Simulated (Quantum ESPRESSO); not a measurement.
# Field emission from Ir(111): the image-force barrier, the current density and the effect of the work function

Iridium is refractory and resists oxidation, which makes it attractive for cold field emitters. Anyone designing such an emitter needs to know how far the image force opens the barrier on the (111) face, what current density follows at a given surface field, and whether a computed work function is good enough for the purpose.

| quantity | symbol | value | unit | origin |
| --- | --- | --- | --- | --- |
| work function of clean Ir(111), outer layers relaxed | φ | 5.516 | eV | computed [1] |
| measured work function of the face | φ_exp | 5.76 | eV | measured [2] |
| field at the surface | F | 8.5 | V/nm | chosen condition |

[1] Computed: Quantum ESPRESSO 7.5, plane-wave DFT, PBE, GBRV ultrasoft pseudopotentials.

[2] Measured: "2D KBr/Graphene Heterostructures—Influence on Work Function and Friction" (2022, PubMed Central 8949013); listed as experimental (KPFM table); clean Ir(111) single crystal surface; apparently a value from earlier work, listed in the experimental column.

Constants: e^2/4πε_0 = 14.4 eV Å; ħ^2/2m_0 = 3.81 eV Å²; e = 1.6022×10⁻¹⁹ C; h = 6.6261×10⁻³⁴ J s.

## A student's solution, with an error in it

The image force lowers the top of the barrier by √(e³F/4πε₀). This equals φ at the field

F_φ = 4πε₀φ²/e³ = 5.516²/14.400 × 10 = 21.13 V/nm

where the factor 10 converts V/Å to V/nm. The scaled field is

f = F/F_φ = 8.500/21.13 = 0.4023

The height left is φ(1 − √f). I put it into the exponent of the triangular barrier, with the field as 8.500/10 V/Å:

G = 4/3 × (5.516 × (1 − √0.4023))^1.5 / √3.8100 / (8.500/10) = 2.303

The prefactor function is

t ≈ 1 + f/9 − (f/18) ln f = 1 + 0.4023/9 − 0.4023/18 × (−0.9106) = 1.065

With φ in eV one factor e cancels, and with F in V/cm the current density is

J = e²F²/(8πhφt²) × exp(−G)

J = (1.6022×10⁻¹⁹)² / (8π × 6.6261×10⁻³⁴ × 5.516 × 1.065²) × (8.500×10⁷)² × exp(−2.303) = 1.78×10⁸ A/cm²

## Tutor's comments: a lower top is not a narrower base

F_φ, f and t are right. The error is in G. Putting the reduced height into the triangular formula also shrinks the base of the triangle in proportion, and the image force does not do that.

The turning points show it. Setting the barrier energy to zero gives a quadratic equation,

eFz² − φz + e²/(16πε₀) = 0

z = φ(1 ± √(1 − f))/(2eF) = 5.516 × (1 ± √(1 − 0.4023))/(2 × 0.8500)

with roots z₁ = 0.736 Å and z₂ = 5.75 Å. The real barrier is therefore about 5.0 Å wide. The bare triangle has a base φ/(eF) of about 6.5 Å, while the student's has only about 2.4 Å.

This could have been noticed without an integral. A triangle of height H and base w has the exponent

(4/3) w √(H/(ħ²/2m₀))

wherever its apex stands. The real barrier is concave, so it lies above the triangle joining its top to its two turning points. That triangle has the student's height and more than twice the student's base, so the true exponent must be more than twice 2.303.

The limits f = 0 and f = 1 do not expose the error, because the student's factor (1 − √f)^(3/2) is correct at both ends.

## Tunnelling through the rounded barrier

Outside the metal, an electron at the Fermi level meets the barrier

U(z) = φ − eFz − e²/(16πε₀z)

with z measured from the image plane. This assumes a flat surface and the classical image force. In the WKB approximation the transmission is exp(−G), with

G = 2 ∫ √(U(z)/(ħ²/2m₀)) dz, taken from z₁ to z₂

Without the image term the integral is elementary:

G_tri = 4√(2m₀) φ^(3/2)/(3ħeF)

With it, G = v(f) G_tri, where v is an elliptic integral closely approximated by

v ≈ 1 − f + (f/6) ln f

For the current, take a free-electron metal at zero temperature. The supply of electrons whose normal energy lies ε below the Fermi level is proportional to ε, and their transmission falls as exp(−ε/d), where

1/d = ∂G/∂φ = (3/2) t G_tri/φ, with t = v − (4/3) f dv/df

The approximation for v turns this into the expression for t that the student used. Integrating over ε gives

J = (4πm₀e/h³) d² exp(−G) = e³F²/(8πhφt²) × exp(−G)

## The exponent and the current, reworked

The triangular barrier gives

G_tri = 4/3 × 5.516^1.5 / √3.8100 / (8.500/10) = 10.41

The image force reduces it by the factor

v = 1 − 0.4023 + 0.4023/6 × (−0.9106) = 0.5366

so that

G = 0.5366 × 10.41 = 5.586

The current density becomes

J = (1.6022×10⁻¹⁹)² / (8π × 6.6261×10⁻³⁴ × 5.516 × 1.065²) × (8.500×10⁷)² × exp(−5.586) = 6.68×10⁶ A/cm²

The student's value was about 27 times too high. The image force itself raises the current by a factor of roughly a hundred over the bare triangle.

## What the work function does to the current

Now repeat the exponent with the measured work function:

f_exp = 8.500 × 14.400/(10 × 5.7600²) = 0.3689

G_exp = (1 − 0.3689 + 0.3689/6 × ln 0.3689) × 4/3 × 5.7600^1.5 / √3.8100 / (8.500/10) = 6.330

The exponential changes by the factor

R = exp(5.586 − 6.330) = 0.475

The 1/φ in the prefactor removes about another 4 %, so the current falls to a little under half. The derivative ∂G/∂φ explains the size: it is about 3 per eV here, and it contains the full triangular exponent. The image force nearly halves G but gives no relief from errors in φ; through the factor t, which is above one, it even makes them count slightly more.

| quantity | model | reference value | unit | model less reference |
| --- | --- | --- | --- | --- |
| exponent with the image force | 5.586 | 5.570 (a) | – | +0.016 (+0.3 %) |
| triangular barrier, for contrast | 10.41 | 5.570 (a) | – | +4.84 (+87 %) |
| work function | 5.516 | 5.76 (b) | eV | −0.24 |

(a) Numerical quadrature of 2∫κ dz between the turning points, same inputs.

(b) Measured, as in [2].

## How far to trust the result

The reference exponent is a numerical quadrature of the WKB integral for the same barrier. It can be repeated by substituting z = (z₁ + z₂)/2 + ((z₂ − z₁)/2) sin θ, which makes the integrand smooth, and applying Simpson's rule. The agreement shows that the short formula for v costs less than 2 % in current; it does not test the barrier model.

The work function is the one quantity held against experiment, and the computed value is 0.24 eV low. PBE tends to give work functions of transition metals somewhat too low, so the functional is a likely cause. The measured value is listed in a table of Kelvin-probe results and apparently comes from earlier work, so its own uncertainty may account for part of the gap. If it is right, the current computed above is about twice too high.

The model is weakest at the inner turning point. At 0.736 Å from the image plane the classical image potential is already too deep, since the real potential joins that of the metal smoothly. This argues for a somewhat thicker barrier and a smaller current.

The free-electron prefactor is also crude for iridium. Its d states emit weakly, while surface states can add current and on some faces even dominate it. On a real tip, the local field depends on the shape, and more open faces with lower work functions can outshine the close-packed (111) face.

## Rule of thumb

At fixed field, a small relative error in the work function changes ln J by about one and a half times the triangular exponent times that relative error, with the opposite sign. For Ir(111) at this field, a quarter of an eV is worth a factor of about two. The computed work function is therefore good enough for the order of magnitude of the current within this model, but not for a design that needs the current to better than a factor of two.

The rule holds for cold emission through a barrier whose top stands well above the Fermi level. It fails as f approaches one, where WKB tunnelling breaks down, and for hot emitters, where electrons above the Fermi level carry much of the current.

Wall times in the study that this comes from, which may hold more runs than are used here (Ir, 5 atoms), all on 4 MPI ranks of Arm Neoverse V2, shared host:

| program | run | level | k-mesh | cutoff | runs | wall time |
| --- | --- | --- | --- | --- | --- | --- |
| Quantum ESPRESSO's pw.x | relaxation of atoms | PBE | 12×12×1 | 40 Ry | 1 | 2.2 min |
| Quantum ESPRESSO's pw.x | SCF | PBE | 12×12×1 | 40 Ry | 2 | 34 to 76 s each |
| Quantum ESPRESSO's pp.x | post-processing | PBE | – | – | 1 | 0.8 s |
| Quantum ESPRESSO's pw.x | SCF | PBEsol | 12×12×1 | 40 Ry | 1 | 36 s |
| Quantum ESPRESSO's pw.x | SCF | PBE | 12×12×1 | 45 Ry | 1 | 46 s |
| Quantum ESPRESSO's pw.x | SCF | PBE | 12×12×1 | 60 Ry | 1 | 66 s |

Each time is that of one step. Some steps read the files of earlier runs, which need not all be listed here.
